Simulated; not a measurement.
**Optical response of a layer of MnCl2 (model structure)**

The cell holds 3 atoms: 1 Mn and 2 Cl. Cell: a = 3.767 Å, b = 3.767 Å, c = 17.790 Å, α = 90.0°, β = 90.0°, γ = 60.0°. All Br replaced by Cl in a single layer of MnBr2. Vacuum lies along c.

```xyz
3
Lattice="3.7673 0.0000 0.0000 1.8837 3.2626 0.0000 0.0000 0.0000 17.7900" Properties=species:S:1:pos:R:3
Mn    0.0000    0.0000    8.8950
Cl    3.7673    2.1751    7.5013
Cl    1.8837    1.0875   10.2887
```

```yaml
method: DFT, PBE+U, plane-wave PAW, default files, scalar-relativistic, independent-particle optical response without local fields (and 2 further levels or steps)
program: unnamed code
settings_of_one_run: response mesh 15×15×1, line width 0.15 eV, cutoff 420 eV, Gaussian occupations, smearing width 0.02 eV, geometry relaxed, collinear spin, starting moments 4 0 0 μB
cost: 3 runs, 52 s in all on 4 threads of Intel Xeon Platinum 8488C (Sapphire Rapids), shared host (the runs of this entry)
notes: The run is spin-polarised, with a total moment of 5.00 μB a cell (absolute 5.00). Values taken over the cell’s volume include its vacuum. The program’s warnings: optics gap not shown off mesh. Excitons and phonon-assisted transitions are missing, and so are local fields. The magnetic state comes from one start and need not be the lowest.
gap_on_the_path: 4.15 eV
static_polarisability_along_x: 1.25 Å
onset_0p5_absorbance_or_the_direct_gap_if_higher: 5.30 eV
strongest_absorbance_peak: 12.0 eV
peak_absorbance: 12.8 %
```

At this level (PBE+U, independent particles) the MnCl2 sheet has a static in-plane polarisability of 1.25 Å and absorbs 0.0 % of green light at normal incidence. The absorbance passes 0.5 % only at 5.30 eV, 0.93 eV above the least direct gap: the lowest transitions are weak or forbidden for this polarisation, or few states take part.

[Logs are printed without paths, hosts, clocks, repeated set-up lines and the standing remarks that a program may print on its own settings, such as how far it seeks lower states.]

[Hosts, paths, dates, database ids (printed as entryN), source tags and the programs' standing remarks are cut or masked in the printed files.]
